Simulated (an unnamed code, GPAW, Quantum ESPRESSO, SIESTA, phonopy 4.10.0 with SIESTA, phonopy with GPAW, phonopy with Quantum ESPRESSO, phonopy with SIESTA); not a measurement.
# SiC (Moissanite): frozen phonons in the unit cell, part 2 of 2

Is this structure of SiC (Moissanite) stable at the zone centre, and do the programs agree?

Quantum ESPRESSO 7.5; DFT LDA, plane waves, GBRV ultrasoft pseudopotentials (first level; the others are named where they enter).

So far, highest optical zone-centre mode (no LO-TO term) (cm⁻¹): step 5 (force constants by phonopy, Quantum ESPRESSO LDA (own cell)) 842; step 8 (from forces to phonons, GPAW LDA (own cell)) 841.

**11. Displaced cells, SIESTA LDA DZP (own cell)**

forces.py reads:

```python
import os
import numpy as np
from ase.io import read, write
from ase.units import Rydberg
from ase.calculators.siesta import Siesta
from ase.calculators.siesta.parameters import Species
from glob import glob

def calculator(label):
    return Siesta(label='siesta', directory=label, command='mpirun -n 4 siesta < PREFIX.fdf > PREFIX.out', xc='PW92', basis_set='DZP',
                  energy_shift=0.005 * Rydberg, mesh_cutoff=800 * Rydberg, spin='non-polarized', pseudo_path=os.path.abspath('pseudo'), symlink_pseudos=True,
                  species=[Species(symbol=e, basis_set='DZP', pseudopotential=e + '.psml') for e in ['Si', 'C']],
                  fdf_arguments={'kgrid.MonkhorstPack': ['9 0 0 0.0', '0 9 0 0.0', '0 0 6 0.0'], 'SCF.DM.Tolerance': 1e-6, 'MaxSCFIterations': 200, 'SCF.MustConverge': True,
                                 'ElectronicTemperature': '0.01 eV', 'SCF.Mixer.Weight': 0.2, 'SCF.Mixer.History': 8, 'Diag.ParallelOverK': True,
                                 'Grid.CellSampling': ['0.5 0.5 0.0', '0.5 0.0 0.5', '0.0 0.5 0.5']})

forces = []
for name in sorted(glob('POSCAR-*')):
    atoms = read(name, format='vasp')
    atoms.calc = calculator(name.replace('POSCAR', 'disp'))
    forces.append(atoms.get_forces())
    print(name, 'energy', round(atoms.get_potential_energy(), 6), 'eV  largest force', round(float(abs(forces[-1]).max()), 5), 'eV/A', flush=True)
np.save('forces.npy', np.array(forces))
```

POSCAR reads:

```
Si C 
 1.0000000000000000
     3.0661481309659568    0.0000000000000000    0.0000000000000000
    -1.5330740904829780    2.6553621587489373    0.0000000000000000
     0.0000000000000000    0.0000000000000000    5.0310413000000000
 Si  C  
   2   2
Direct
  0.3333333333333334  0.6666666666666666  0.0046664999999999
  0.6666666666666667  0.3333333333333333  0.5046665000000000
  0.3333333333333334  0.6666666666666666  0.3803353999999999
  0.6666666666666667  0.3333333333333333  0.8803354000000000
```

displace.py reads:

```python
import phonopy
from phonopy.interface.calculator import read_crystal_structure, write_supercells_with_displacements

cell, info = read_crystal_structure('POSCAR', interface_mode='vasp')
ph = phonopy.Phonopy(cell, supercell_matrix=[1, 1, 1], primitive_matrix='P')
ph.generate_displacements(distance=0.02)
write_supercells_with_displacements('vasp', ph.supercell, ph.supercells_with_displacements)
ph.save('phonopy_disp.yaml')
print(len(ph.supercells_with_displacements), 'displaced supercells of', len(ph.supercell), 'atoms')
```

Started as:

```
$ python displace.py
$ python forces.py
```

Hardware: 4 MPI ranks of Intel Xeon at 2.50GHz (Skylake/Cascade Lake), shared host.

Worked out from the results:

| Item | Value |
| --- | --- |
| net force left over, by displaced cell | 5.00e-5, 2.00e-5, 1.10e-4, 1.20e-4 eV/Å |

The largest force components lie between 0.43 and 0.50 eV/Å.

**12. Force constants by phonopy, SIESTA LDA DZP (own cell)**

phonons.py reads:

```python
import numpy as np
import phonopy

ph = phonopy.load('phonopy_disp.yaml', produce_fc=False, is_nac=False)
f = np.load('forces.npy')
ph.forces = f - f.mean(axis=1, keepdims=True)
ph.produce_force_constants()
ph.symmetrize_force_constants()
ph.run_qpoints([[0, 0, 0]])
print('THz', np.round(ph.qpoints.frequencies[0], 3))
ph.set_irreps([0, 0, 0], degeneracy_tolerance=0.05)
ph.show_irreps()
```

Started as:

```
$ python phonons.py
```

Numbers from this step:

```
highest optical zone-centre mode (no LO-TO term) : 851.7 cm⁻¹
lowest optical zone-centre mode                  : 260.2 cm⁻¹
```

No LO-TO term; unit eigenvectors of the mass-weighted matrix. The modes at Γ (shares of kinetic energy by element, %):

```csv
mode,frequency (cm⁻¹),Si %,C %
1,0.0,70,30
2,0.0,70,30
3,0.0,70,30
4,260.2,73,27
5,260.2,73,27
6,602.5,100,0
7,783.8,27,73
8,783.8,27,73
9,791.4,30,70
10,817.8,30,70
11,817.8,30,70
12,851.7,0,100
```

The highest optical mode goes from 842 cm⁻¹ in the first level to 852 cm⁻¹, in a cell 1.0 % larger.

**13. Side by side: Quantum ESPRESSO LDA GBRV ultrasoft 45 (own cell) and SIESTA LDA DZP (own cell)**

Modes are paired by rank here, not by symmetry.

Worked out from the results:

- root-mean-square difference: 12.92 cm⁻¹
- largest difference: 19.18 cm⁻¹

Mode numbers are those of the first run; the acoustic modes at Γ are left out. Frequencies side by side, by row:

```
q (reciprocal lattice)  mode  Quantum ESPRESSO LDA GBRV ultrasoft 45 (own cell) (cm⁻¹)  SIESTA LDA DZP (own cell) (cm⁻¹)
                 0 0 0     4                                                     257.8                             260.2
                 0 0 0     5                                                     257.8                             260.2
                 0 0 0     6                                                     599.4                             602.5
                 0 0 0     7                                                     768.2                             783.8
                 0 0 0     8                                                     768.2                             783.8
                 0 0 0     9                                                     772.2                             791.4
                 0 0 0    10                                                     801.6                             817.8
                 0 0 0    11                                                     801.6                             817.8
                 0 0 0    12                                                     841.6                             851.7
```

The largest difference on the solved modes is 19.2 cm⁻¹, 2.3 % of the first level's highest frequency, between 772 and 791 cm⁻¹ as paired by rank.

**14. The ladder**

Results are set side by side.

Optical modes at the zone centre, no LO-TO term. Levels:

```
                                            level  volume (Å³/atom)  highest (cm⁻¹)  median (cm⁻¹)  lowest optical (cm⁻¹)  imaginary modes
Quantum ESPRESSO LDA GBRV ultrasoft 45 (own cell)             10.14           841.6          768.2                  257.8                0
                          GPAW LDA 650 (own cell)              10.2           840.9          768.6                  256.7                0
                        SIESTA LDA DZP (own cell)             10.24           851.7          783.8                  260.2                0
```

The highest mode spans 840.9 to 851.7 cm⁻¹ over the rows.

**15. Results**

```json
{
 "space group after relaxation": "P6_3mc",
 "highest and lowest optical mode, Quantum ESPRESSO LDA GBRV ultrasoft 45 (own cell)": "842 and 258 cm⁻¹",
 "highest and lowest optical mode, GPAW LDA 650 (own cell)": "841 and 257 cm⁻¹",
 "highest and lowest optical mode, SIESTA LDA DZP (own cell)": "852 and 260 cm⁻¹",
 "highest optical zone-centre mode (no LO-TO term) (first level)": "841.6 cm⁻¹"
}
```

In words: With Quantum ESPRESSO LDA the optical modes of SiC (Moissanite) at the zone centre run from 258 to 842 cm⁻¹, so it is stable at Γ. Without the LO-TO term the highest polar mode is the transverse one. Each in its own relaxed cell, GPAW LDA 650 misses Quantum ESPRESSO LDA GBRV ultrasoft 45 by 0.082 %, and SIESTA LDA DZP, the farthest, misses it by 1.5 % of its highest frequency (root mean square). GPAW LDA 650 (own cell) and SIESTA LDA DZP (own cell) stand 1.5 % apart by the same measure. Where modes are paired by rank, a crossing of modes can hide larger changes than these shares show. No row of the table has an imaginary mode at the zone centre; other wavevectors were not solved. No LO-TO term was added to the displaced-cell results, so polar modes near Γ lack their splitting. These are harmonic frequencies at zero temperature: anharmonic shifts and linewidths and thermal expansion are left out. The unnamed code's run uses PAW files made for PBE under another functional.

[Host names and launcher messages were left out of these logs when they were recorded.]

[Logs are printed without paths, hosts, clocks, repeated set-up lines and the standing remarks that a program may print on its own settings, such as how far it seeks lower states.]

[Hosts, paths, dates, database ids (printed as entryN), source tags and the programs' standing remarks are cut or masked in the printed files.]
